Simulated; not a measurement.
**EuGe3Pt: which magnetic order is lowest**

Wanted: the moments of EuGe3Pt and the energy of each order that was tried.

Method: PBE with U = 6 eV on Eu f; plane-wave spin-polarised DFT, collinear, default PAW files, self-consistent single point.

In doubt: couplings from runs with rigid moments are approximate, which bears on exchange couplings and what follows from them.

### Step 1. Starting point

The structure is tetragonal, space group I4mm (No. 107). The conventional cell has a = 4.463 Å, b = 4.463 Å, c = 10.062 Å, α = 90.00°, β = 90.00°, γ = 90.00°. Nearest to Eu lie 12 Ge at 3.30 to 3.41 Å and 5 Pt at 3.49 to 3.55 Å. Nearest to Ge lie 1 Pt at 2.45 Å and 4 Ge at 2.68 Å and 4 Eu at 3.30 Å. Nearest to Ge lie 2 Pt at 2.49 Å and 6 Ge at 2.68 to 3.16 Å and 4 Eu at 3.31 to 3.41 Å. Nearest to Pt lie 5 Ge at 2.45 to 2.49 Å and 5 Eu at 3.49 to 3.55 Å. Farther neighbours are not listed.

As a file:

```cif
data_structure
_symmetry_space_group_name_H-M 'P 1'
_symmetry_Int_Tables_number 1
_cell_length_a 5.9392
_cell_length_b 5.9392
_cell_length_c 5.9392
_cell_angle_alpha 135.859
_cell_angle_beta 135.859
_cell_angle_gamma 64.199
_cell_volume 100.23
loop_
_atom_site_label
_atom_site_type_symbol
_atom_site_fract_x
_atom_site_fract_y
_atom_site_fract_z
_atom_site_occupancy
Eu1 Eu 0.00000 0.00000 0.00000 1
Ge2 Ge 0.40450 0.40450 0.00000 1
Ge3 Ge 0.75688 0.25688 0.50000 1
Ge4 Ge 0.25688 0.75688 0.50000 1
Pt5 Pt 0.64751 0.64751 0.00000 1
```

### Step 2. Start 1: ferro +

The first start has every moment pointing the same way.

The input, input.yaml:

```yaml
crystal:
  lattice:
    - [-2.23165, 2.23165, 5.03125]
    - [2.23165, -2.23165, 5.03125]
    - [2.23165, 2.23165, -5.03125]
  atoms:
    - { symbol: Eu, position: [0.0, 0.0, 0.0], spin: 7.0 }
    - { symbol: Ge, position: [0.4045, 0.4045, 0.0] }
    - { symbol: Ge, position: [0.75688, 0.25688, 0.5] }
    - { symbol: Ge, position: [0.25688, 0.75688, 0.5] }
    - { symbol: Pt, position: [0.64751, 0.64751, 0.0] }
magnetization:
  spin_polarized: true
kpoints:
  mp_grid: { grid: [12, 12, 12] }
hamiltonian:
  xc: pbe
  hubbard: { sites: [{ species: Eu, l: f, u_eff: 6.0 }] }
scf:
  occupations: { method: fermi_dirac, width: 0.05 }
  lower_state_search: "off"
checkpoint:
  write: ground.run
  compress: false
  write_wavefunctions: false
  write_every: 100000
```

Command:

```
> dft run input.yaml --threads 4 --pin off --max-ram 8192MiB --backend cpu --events-out ev --progress --plain --runs-dir out
```

Numbers of over 12 decimals in the logs are rounded to 6 here.

Output:

```text
Eu: projections on atomic orbitals take those of the free atom [Kr 4d10] 4f7 5s2 5p6 5d0 6s2, of charge +0.00 (hamiltonian.pseudopotentials.projection_atoms); the dataset's partial waves leave at most 1.0e-3 of an orbital's norm unspanned inside its sphere
Ge: projections on atomic orbitals take those of the free atom [Ar] 3d10 4s2 4p2, of charge +0.00 (hamiltonian.pseudopotentials.projection_atoms); the dataset's partial waves leave at most 1.2e-6 of an orbital's norm unspanned inside its sphere
Pt: projections on atomic orbitals take those of the free atom [Kr 4d10 4f14] 5s2 5p6 5d9 6s1, of charge +0.00 (hamiltonian.pseudopotentials.projection_atoms); the dataset's partial waves leave at most 9.1e-5 of an orbital's norm unspanned inside its sphere
Engine: dft, x86_64-unknown-linux-gnu
Pseudopotentials: kind: paw
Pseudopotential: Eu, paw, valence charge 17, recommended cutoff 420 eV (normal), Eu.paw
Pseudopotential: Ge, paw, valence charge 14, recommended cutoff 420 eV (normal), Ge.paw
Pseudopotential: Pt, paw, valence charge 18, recommended cutoff 420 eV (normal), Pt.paw
Functional definition: PBE
  parameter kappa = 0.804
  parameter beta = 0.066725
  exchange = pbe_x(kappa = kappa, mu = beta*pi^2/3)
  correlation = pbe_c(beta = beta)
Crystal: 5 atoms, lattice volume = 100.228 Å³
Basis set: ecut = 420 eV, 1977 PW (Γ)
Bands: 51, of which v1, the nominal top of the filled ones, is band 39 counted from 1 (38 counted from 0)
Symmetry: 8 space group operations
Space group: I4mm (ITA 107), of the structure as read, at distance tolerance 4.6e-5 Å
Magnetic group: BNS 107.227 (UNI 887), of the structure as read, at distance tolerance 4.6e-5 Å
k-points: 163 of 1728 (time reversal used)
Non-local potential: Eu, projectors of the file, l = 0: 3, l = 1: 2, l = 2: 2, l = 3: 3
Non-local potential: Ge, projectors of the file, l = 0: 2, l = 1: 2, l = 2: 3, l = 3: 1
Non-local potential: Pt, projectors of the file, l = 0: 3, l = 1: 2, l = 2: 2, l = 3: 1
PAW form: soft (Blöchl's): semilocal exchange-correlation on the pseudo side does not see the compensation charge
PAW one-centre angular grid: Eu, 590 points (default); XC on 64 Gauss nodes
PAW one-centre angular grid: Ge, 590 points (default); XC on 64 Gauss nodes
PAW one-centre angular grid: Pt, 590 points (default); XC on 64 Gauss nodes
Initial density: superposition of atomic densities (chi_scale 0.1, normalization cell)
Starting moments: Σ|m| = 7 μB on 1 of 5 sites
Initial wavefunctions: pseudopotential atomic-orbital guess
Functional: x = pbe(κ = 0.804, μ = 0.219515), c = pbe(β = 0.066725)
SCF iter   1: F=—  HF=-34176.332933 eV  |F-HF|=—  |Δ(HF+E_count)|=         —  Δρ=2.06e-1 (↑2.06e-1 ↓1.57e-1)  dr2=8.32e0  dr2_m=2.95e1  M=7.218 μB ∫|m|=7.540 μB  β_m=1.00  ethr=3.10e-3  ⟨swp⟩=6.5  Hψ=56374  notcnv=0  defer=1
preconditioner: auto → Kerker (q_TF=auto, 2.611 Å⁻¹)  [metal: Δε(μ)=0.011 eV  Ē_g=18.249 eV  σ=0.050 eV  W_gap=0.06  n_scr=32 (ndim 8)  ℏωp=30.4 eV  f_vac=0.000  D(μ)=1.67/eV (n_scr^D=10)]
spin=Collinear: Kerker preconditioning applied to the charge; magnetization (m = ρ↑ − ρ↓) channel mixes plain (no charge-response kernel on spin).
SCF iter   2: F=—  HF=-34169.132814 eV  |F-HF|=—  |Δ(HF+E_count)|=    7.20e0  Δρ=3.94e-2 (↑3.94e-2 ↓2.11e-2)  dr2=1.59e0  dr2_m=5.73e-1  M=7.042 μB ∫|m|=7.312 μB  β_m=1.00  ethr=3.10e-3  ⟨swp⟩=3.0  Hψ=39862  notcnv=0  defer=1682
SCF iter   3: F=—  HF=-34171.490495 eV  |F-HF|=—  |Δ(HF+E_count)|=    2.36e0  Δρ=1.13e-2 (↑1.13e-2 ↓6.85e-3)  dr2=2.47e-1  dr2_m=1.61e-2  M=7.004 μB ∫|m|=7.213 μB  β_m=1.00  ethr=2.06e-3  ⟨swp⟩=3.3  Hψ=25370  notcnv=0  defer=1710
SCF iter   4: F=—  HF=-34173.857725 eV  |F-HF|=—  |Δ(HF+E_count)|=    2.37e0  Δρ=7.36e-3 (↑7.36e-3 ↓4.70e-3)  dr2=1.23e-1  dr2_m=1.41e-2  M=6.982 μB ∫|m|=7.164 μB  β_m=0.30  ethr=3.21e-4  ⟨swp⟩=3.3  Hψ=35831  notcnv=0  defer=1545
SCF iter   5: F=—  HF=-34175.994546 eV  |F-HF|=—  |Δ(HF+E_count)|=    2.14e0  Δρ=4.76e-3 (↑1.98e-3 ↓4.76e-3)  dr2=1.38e-2  dr2_m=8.81e-3  M=6.992 μB ∫|m|=7.170 μB  β_m=1.00  ethr=1.59e-4  ⟨swp⟩=2.5  Hψ=29245  notcnv=0  defer=1545
SCF iter   6: F=—  HF=-34176.713562 eV  |F-HF|=—  |Δ(HF+E_count)|=   7.19e-1  Δρ=2.21e-3 (↑2.21e-3 ↓2.05e-3)  dr2=4.37e-3  dr2_m=2.60e-3  M=6.987 μB ∫|m|=7.159 μB  β_m=1.00  ethr=1.79e-5  ⟨swp⟩=2.5  Hψ=32617  notcnv=0  defer=1541
SCF iter   7: F=—  HF=-34177.109440 eV  |F-HF|=—  |Δ(HF+E_count)|=   3.96e-1  Δρ=3.53e-3 (↑3.53e-3 ↓6.13e-4)  dr2=8.42e-3  dr2_m=3.69e-3  M=6.980 μB ∫|m|=7.151 μB  β_m=0.30  ethr=5.68e-6  ⟨swp⟩=2.5  Hψ=36206  notcnv=0  defer=1541
SCF iter   8: F=—  HF=-34177.252298 eV  |F-HF|=—  |Δ(HF+E_count)|=   1.43e-1  Δρ=9.83e-4 (↑9.83e-4 ↓8.52e-4)  dr2=1.69e-4  dr2_m=7.42e-4  M=6.986 μB ∫|m|=7.157 μB  β_m=1.00  ethr=5.68e-6  ⟨swp⟩=2.2  Hψ=30562  notcnv=0  defer=1540
SCF iter   9: F=—  HF=-34177.326434 eV  |F-HF|=—  |Δ(HF+E_count)|=   7.41e-2  Δρ=3.39e-4 (↑3.39e-4 ↓3.24e-4)  dr2=7.51e-5  dr2_m=7.68e-5  M=6.987 μB ∫|m|=7.158 μB  β_m=1.00  ethr=2.20e-7  ⟨swp⟩=3.0  Hψ=31502  notcnv=0  defer=1540
SCF iter  10: F=—  HF=-34177.358925 eV  |F-HF|=—  |Δ(HF+E_count)|=   3.25e-2  Δρ=2.06e-4 (↑2.06e-4 ↓1.99e-4)  dr2=4.43e-6  dr2_m=3.59e-5  M=6.987 μB ∫|m|=7.159 μB  β_m=0.30  ethr=9.75e-8  ⟨swp⟩=3.0  Hψ=32955  notcnv=0  defer=1540
Mixer restart at iter 10: flushing history
spin-set hold released at iteration 10 (settled: charge residual and site-moment steps within their bounds): the magnetisation degrees of freedom join the quasi-Newton model from the next iteration; the mixer history was flushed
SCF iter  11: F=—  HF=-34177.374486 eV  |F-HF|=—  |Δ(HF+E_count)|=   1.56e-2  Δρ=2.81e-4 (↑1.29e-4 ↓2.81e-4)  dr2=2.84e-5  dr2_m=3.47e-5  M=6.988 μB ∫|m|=7.159 μB  β_m=0.65  ethr=5.75e-9  ⟨swp⟩=3.4  Hψ=39646  notcnv=0  defer=1540
SCF iter  12: F=—  HF=-34177.390381 eV  |F-HF|=—  |Δ(HF+E_count)|=   1.59e-2  Δρ=6.66e-4 (↑6.66e-4 ↓1.61e-4)  dr2=2.03e-4  dr2_m=1.56e-4  M=6.987 μB ∫|m|=7.156 μB  β_m=0.54  ethr=5.75e-9  ⟨swp⟩=4.0  Hψ=46192  notcnv=0  defer=1540
SCF iter  13: F=—  HF=-34177.390258 eV  |F-HF|=—  |Δ(HF+E_count)|=   1.23e-4  Δρ=1.64e-4 (↑1.64e-4 ↓1.37e-4)  dr2=4.43e-7  dr2_m=2.08e-5  M=6.988 μB ∫|m|=7.157 μB  β_m=0.77  ethr=5.75e-9  ⟨swp⟩=2.7  Hψ=30405  notcnv=0  defer=1540
SCF iter  14: F=—  HF=-34177.390275 eV  |F-HF|=—  |Δ(HF+E_count)|=   1.73e-5  Δρ=6.22e-5 (↑6.22e-5 ↓2.60e-5)  dr2=1.06e-6  dr2_m=1.76e-6  M=6.988 μB ∫|m|=7.157 μB  β_m=0.88  ethr=5.75e-10  ⟨swp⟩=3.0  Hψ=30169  notcnv=0  defer=1540
SCF iter  15: F=-34177.390275 eV  HF=-34177.390275 eV  |F-HF|=2.47e-8  |Δ(HF+E_count)|=   2.47e-7  Δρ=2.14e-6 (↑1.86e-6 ↓2.14e-6)  dr2=2.40e-8  dr2_m=3.70e-10  M=6.988 μB ∫|m|=7.157 μB  ethr=1.30e-10  ⟨swp⟩=10.6  Hψ=77381  notcnv=0
SCF 1 converged in 15 iterations: F = -34177.390275 eV  dr2 = 2.40e-8
  greatest PAW one-centre occupation: 1.000 electrons in one spin orbital (limit 2), on the Pt atom at site 4 (counted from 0), in its partial waves of l = 0
SCF converged after 15 iterations
Magnetization: 6.9876 μB (41.9938 up, 35.0062 down)
Absolute magnetization: 7.1569 μB (∫|ρ↑−ρ↓|, with the PAW one-centre terms)
Spin contamination: 0.0511 ħ² per cell (⟨S²⟩ above its minimum at these occupations)
Per-site moments (μB) at R_I (Å): [(6.919567, 1.360874), (-0.010465, 1.008681), (-0.012621, 1.026407), (-0.012621, 1.026407), (-0.018506, 1.008681)]
Free energy (F): -34177.390275 eV
Harris-Foulkes:  -34177.390275 eV  (|F-HF|=2.47e-8)
Internal energy: -34177.379156 eV  (E = F + TS)
E sigma→0 (E₀):  -34177.384716 eV
Entropy (-TS):   -0.011119 eV (-2.224 meV/atom)
Fermi energy:    13.751252 eV
--- Per-component energies (eV) ---
  E_band       = -513.682257
  E_kinetic    = 1326.532702
  E_local      = -10372.230960  (includes V_loc(G=0)·N_el)
  E_nonlocal   = 1930.467726
  E_hartree    = 4387.379178
  E_xc         = -668.756550
  E_vxc        = -703.669617  (∫ρ·V_xc dr)
  E_hubbard    = 0.161983  (on-site DFT+U / exact-exchange correction)
  E_vhub       = -20.596804  (the Hubbard potential's part of the band-sum identity)
  E_paw        = -21902.031049  (= ΣΔE_a)
  E_vpaw       = -1448.946309  (= ΣTr[D̂ρ^β])
  E_aug_tail   = 0.001136  (compensation charges beyond the density's cutoff)
  E_ewald      = -8878.903322
  E_smearing   = -0.011119  (= −TS)
  E_closure    = -0.000000  (closes the sum)
  Σ components = -34177.390275   (vs F -34177.390275, Δ=0.00e0)
Occupation matrices written to <dir>
```

The job ended after 53 s (4 threads of Intel Xeon Platinum 8488C (Sapphire Rapids), shared host; peak memory 1.6 GiB).

Site moment by atom:

```tsv
atom	site moment (μB)
Eu1	6.92
Ge2	-0.01
Ge3	-0.01
Ge4	-0.01
Pt5	-0.02
```

The run ends ferromagnetic, with moments up to 6.92 μB.

### Step 3. Start 2: antiferro q=(0,0,1/2) +−

Wavevectors q are in fractions of the reciprocal vectors of the first cell as typed.

Opposed moments come next; the k mesh has the same density, so that energies compare.

This order needs a doubled cell of 10 atoms.

input.yaml, the sections that differ from step 2:

```yaml
crystal:
  lattice:
    - [-2.23165, 2.23165, 5.03125]
    - [2.23165, -2.23165, 5.03125]
    - [4.4633, 4.4633, -10.0625]
  atoms:
    - { symbol: Eu, position: [0.0, 0.0, 0.0], spin: 7.0 }
    - { symbol: Eu, position: [0.0, 0.0, 0.5], spin: -7.0 }
    - { symbol: Ge, position: [0.4045, 0.4045, 0.0] }
    - { symbol: Ge, position: [0.4045, 0.4045, 0.5] }
    - { symbol: Ge, position: [0.75688, 0.25688, 0.25] }
    - { symbol: Ge, position: [0.75688, 0.25688, 0.75] }
    - { symbol: Ge, position: [0.25688, 0.75688, 0.25] }
    - { symbol: Ge, position: [0.25688, 0.75688, 0.75] }
    - { symbol: Pt, position: [0.64751, 0.64751, 0.0] }
    - { symbol: Pt, position: [0.64751, 0.64751, 0.5] }
kpoints:
  mp_grid: { grid: [12, 12, 6] }
# magnetization, hamiltonian, scf, checkpoint: as in step 2
```

Output:

```text
[...]
Crystal: 10 atoms, lattice volume = 200.456 Å³
Basis set: ecut = 420 eV, 3927 PW (Γ)
Bands: 101, of which v1, the nominal top of the filled ones, is band 77 counted from 1 (76 counted from 0)
Symmetry: 4 space group operations
[...]
k-points: 154 of 864 (time reversal used)
[...]
Starting moments: Σ|m| = 14 μB on 2 of 10 sites
Starting magnetic order: antiferromagnet; a translation exchanges its spin sublattices: spin-degenerate at every k-point
[...]
SCF iter   1: F=—  HF=-68352.771144 eV  |F-HF|=—  |Δ(HF+E_count)|=         —  Δρ=1.84e-1 (↑1.84e-1 ↓1.84e-1)  dr2=1.68e1  dr2_m=5.89e1  M=0.000 μB ∫|m|=15.011 μB  β_m=1.00  ethr=3.10e-3  ⟨swp⟩=5.9  Hψ=52894  notcnv=0  defer=178
[...]
SCF iter  16: F=-68354.782440 eV  HF=-68354.782440 eV  |F-HF|=1.05e-8  |Δ(HF+E_count)|=   3.13e-8  Δρ=1.06e-6 (↑1.06e-6 ↓1.06e-6)  dr2=1.23e-8  dr2_m=7.56e-10  M=0.000 μB ∫|m|=14.290 μB  ethr=5.79e-11  ⟨swp⟩=3.7  Hψ=36534  notcnv=0
SCF 1 converged in 16 iterations: F = -68354.782440 eV  dr2 = 1.23e-8
[...]
SCF converged after 16 iterations
Magnetization: 0.0000 μB (77.0000 up, 77.0000 down)
Absolute magnetization: 14.2925 μB (∫|ρ↑−ρ↓|, with the PAW one-centre terms)
[...]
Per-site moments (μB) at R_I (Å): [(6.925739, 1.360874), (-6.925739, 1.360874), (0.00129063, 1.008681), (-0.00129063, 1.008681), (-1.608130634048481e-16, 1.026407), (9.467161789811258e-18, 1.026407), (-1.327940707507104e-16, 1.026407), (1.3271837579939911e-16, 1.026407), (-0.00478568, 1.008681), (0.00478568, 1.008681)]
Free energy (F): -68354.782440 eV
[...]
Internal energy: -68354.760186 eV  (E = F + TS)
E sigma→0 (E₀):  -68354.771313 eV
Entropy (-TS):   -0.022254 eV (-2.225 meV/atom)
Fermi energy:    13.753214 eV
[...]
Occupation matrices written to <dir>
```

Run time: 1.7 min. Hardware: 4 threads; peak memory 4.2 GiB.

Site moment by atom:

```tsv
atom	site moment (μB)
Eu1	6.93
Eu2	-6.93
Ge3	0.00
Ge4	0.00
Ge5	0.00
Ge6	0.00
Ge7	0.00
Ge8	0.00
Pt9	0.00
Pt10	0.00
```

The run ends antiferromagnetic, with moments up to 6.93 μB, 0.189 meV an atom below the first run in free energy.

### Step 4. Order 3, typed as antiferro q=(0,1/2,0) +−

The density is converged from the given moments; the state reached depends on that start.

This order needs a doubled cell of 10 atoms.

This run holds the same structure in another cell (b 5.939 → 11.878 Å, c 11.878 → 5.939 Å).

input.yaml, the sections that differ from step 3:

```yaml
crystal:
  lattice:
    - [-2.23165, 2.23165, 5.03125]
    - [4.4633, -4.4633, 10.0625]
    - [2.23165, 2.23165, -5.03125]
  atoms:
    - { symbol: Eu, position: [0.0, 0.0, 0.0], spin: 7.0 }
    - { symbol: Eu, position: [0.0, 0.5, 0.0], spin: -7.0 }
    - { symbol: Ge, position: [0.4045, 0.20225, 0.0] }
    - { symbol: Ge, position: [0.4045, 0.70225, 0.0] }
    - { symbol: Ge, position: [0.75688, 0.12844, 0.5] }
    - { symbol: Ge, position: [0.75688, 0.62844, 0.5] }
    - { symbol: Ge, position: [0.25688, 0.37844, 0.5] }
    - { symbol: Ge, position: [0.25688, 0.87844, 0.5] }
    - { symbol: Pt, position: [0.64751, 0.323755, 0.0] }
    - { symbol: Pt, position: [0.64751, 0.823755, 0.0] }
kpoints:
  mp_grid: { grid: [12, 6, 12] }
# magnetization, hamiltonian, scf, checkpoint: as in step 3
```

Output:

```text
[...]
Crystal: 10 atoms, lattice volume = 200.456 Å³
Basis set: ecut = 420 eV, 3921 PW (Γ)
Bands: 101, of which v1, the nominal top of the filled ones, is band 77 counted from 1 (76 counted from 0)
Symmetry: 2 space group operations
[...]
k-points: 242 of 864 (time reversal used)
[...]
Starting moments: Σ|m| = 14 μB on 2 of 10 sites
[...]
Free energy (F): -68354.783878 eV
[...]
Internal energy: -68354.761659 eV  (E = F + TS)
E sigma→0 (E₀):  -68354.772768 eV
Entropy (-TS):   -0.022219 eV (-2.222 meV/atom)
Fermi energy:    13.752185 eV
[...]
Occupation matrices written to <dir>
[key lines of the parts left out:]
SCF converged after 15 iterations
Magnetization: 0.0000 μB (77.0000 up, 77.0000 down)
```

It took 2.4 min on 4 threads; peak memory 6.3 GiB; 9.6 min of CPU time.

Site moment by atom:

```tsv
atom	site moment (μB)
Eu1	6.93
Eu2	-6.93
Ge3	0.00
Ge4	0.00
Ge5	0.00
Ge6	0.00
Ge7	0.00
Ge8	0.00
Pt9	0.00
Pt10	0.00
```

The run ends antiferromagnetic, with moments up to 6.93 μB, 0.333 meV an atom below the first run in free energy.

### Step 5. Start 4: antiferro q=(1/2,1/2,1/2) +−

The density is converged from the given moments; the state reached depends on that start.

This order needs a doubled cell of 10 atoms.

This run holds the same structure in another cell (a 5.939 → 11.878 Å, b 11.878 → 10.062 Å, c 5.939 → 4.463 Å, α 135.9 → 90.0°, β 135.9 → 67.9°, γ 64.2 → 32.1°).

input.yaml, the sections that differ from step 4:

```yaml
crystal:
  lattice:
    - [-4.4633, 4.4633, 10.0625]
    - [0.0, 0.0, 10.0625]
    - [0.0, 4.4633, 0.0]
  atoms:
    - { symbol: Eu, position: [0.0, 0.0, 0.0], spin: 7.0 }
    - { symbol: Eu, position: [0.5, 0.0, 0.0], spin: -7.0 }
    - { symbol: Ge, position: [0.0, 0.4045, 0.0] }
    - { symbol: Ge, position: [0.5, 0.4045, 0.0] }
    - { symbol: Ge, position: [0.0, 0.25688, 0.5] }
    - { symbol: Ge, position: [0.5, 0.25688, 0.5] }
    - { symbol: Ge, position: [0.5, 0.75688, 0.5] }
    - { symbol: Ge, position: [0.0, 0.75688, 0.5] }
    - { symbol: Pt, position: [0.0, 0.64751, 0.0] }
    - { symbol: Pt, position: [0.5, 0.64751, 0.0] }
kpoints:
  mp_grid: { grid: [6, 12, 12] }
# magnetization, hamiltonian, scf, checkpoint: as in step 4
```

Output:

```text
[...]
Free energy (F): -68354.787065 eV
[...]
Internal energy: -68354.765045 eV  (E = F + TS)
E sigma→0 (E₀):  -68354.776055 eV
Entropy (-TS):   -0.022020 eV (-2.202 meV/atom)
Fermi energy:    13.752560 eV
[...]
Occupation matrices written to <dir>
[key lines of the parts left out:]
SCF converged after 18 iterations
Magnetization: 0.0000 μB (77.0000 up, 77.0000 down)
```

The job ended after 80 s (4 threads; peak memory 3 GiB; 5.2 min of CPU time).

The run ends antiferromagnetic, with moments up to 6.93 μB, 0.651 meV an atom below the first run in free energy.

### Step 6. The states side by side

Lowest of the starts tried; no proof of the ground state. Ranking, by row:

```tsv
typed order	final state	order kept	energy over the lowest (meV an atom)	energy (meV a magnetic atom)	largest moment (μB)	net moment (μB a cell)	atoms
antiferro q=(1/2,1/2,1/2) +-	antiferromagnetic	yes	0	0	6.928	0	10
antiferro q=(0,1/2,0) +-	antiferromagnetic	yes	0.319	1.594	6.926	0	10
antiferro q=(0,0,1/2) +-	antiferromagnetic	yes	0.463	2.313	6.926	0	10
ferro +	ferromagnetic	yes	0.651	3.257	6.92	6.988	5
```

### Step 7. Do the couplings give these energies?

Couplings from a run on the lowest state (rigid moments), the nearest shells, then any above a tenth of the largest J:

```tsv
pair	distance (Å)	mean J (meV)	range within the shell (meV)
Eu–Eu	4.46	0.117	0
Eu–Eu	5.94	-0.0225	0
Eu–Eu	6.31	-0.0396	0
Eu–Eu	8.67	-0.0329	0
Eu–Eu	8.93	-0.0155	0
Eu–Eu	9.98	-0.00958	0
Eu–Eu	10.06	0.0583	0
Eu–Eu	10.72	-0.0401	0
```

With E = −Σ J e·e over ordered pairs, summed pair by pair out to 11.01 Å, the orders cost (meV a magnetic atom):

```tsv
typed order	self-consistent	from the couplings
antiferro q=(1/2,1/2,1/2) +-	0.0	0.0
antiferro q=(0,1/2,0) +-	1.6	1.4
antiferro q=(0,0,1/2) +-	2.3	1.9
ferro +	3.3	2.1
```

### Step 8. Results

- lowest state found: antiferromagnetic (typed antiferro q=(1/2,1/2,1/2) +−)
- largest site moment in that state: 6.93 μB
- net moment a cell in that state: 0 μB
- next state: antiferromagnetic, 1.59 meV a magnetic atom higher

What this shows: Of the runs that finished, the antiferromagnetic state from the start «antiferro q=(1/2,1/2,1/2) +−» lies lowest, with moments up to 6.93 μB, 1.6 meV a magnetic atom below the next, another antiferromagnetic state. The two lowest states lie so close that the mesh, the functional or spin–orbit coupling could swap them. The moments on Eu change by no more than 1 % between the orders, so they keep their size. The couplings rank the orders as the self-consistent runs do; the largest miss is 1.20 meV, on an order at 3.26 meV.

**Limits.** Only free energies at a smearing of 0.05 eV are compared; with states at the Fermi level the differences shift at zero width. Only 4 distinct end states were reached, which is no proof of the ground state: further patterns and wavevectors are not in the ranking. The cell is a database entry; whether it is the phase that this substance takes at low temperature was not checked, so the results belong to this structure alone. The program's own search for lower states was off in the run that this rests on. The 4f shell is half filled, so it carries no orbital moment to first order.

[Logs and program files are shortened in this print: banners, set-up blocks, solver, clock and traceback lines can be left out without a mark of their own.]

[Logs are printed without paths, hosts, clocks, repeated set-up lines and the standing remarks that a program may print on its own settings, such as how far it seeks lower states.]

[Hosts, paths, dates, database ids (printed as entryN), source tags and the programs' standing remarks are cut or masked in the printed files.]

[Where a cell is said to come from a database of computed structures, the database is the Materials Project.]
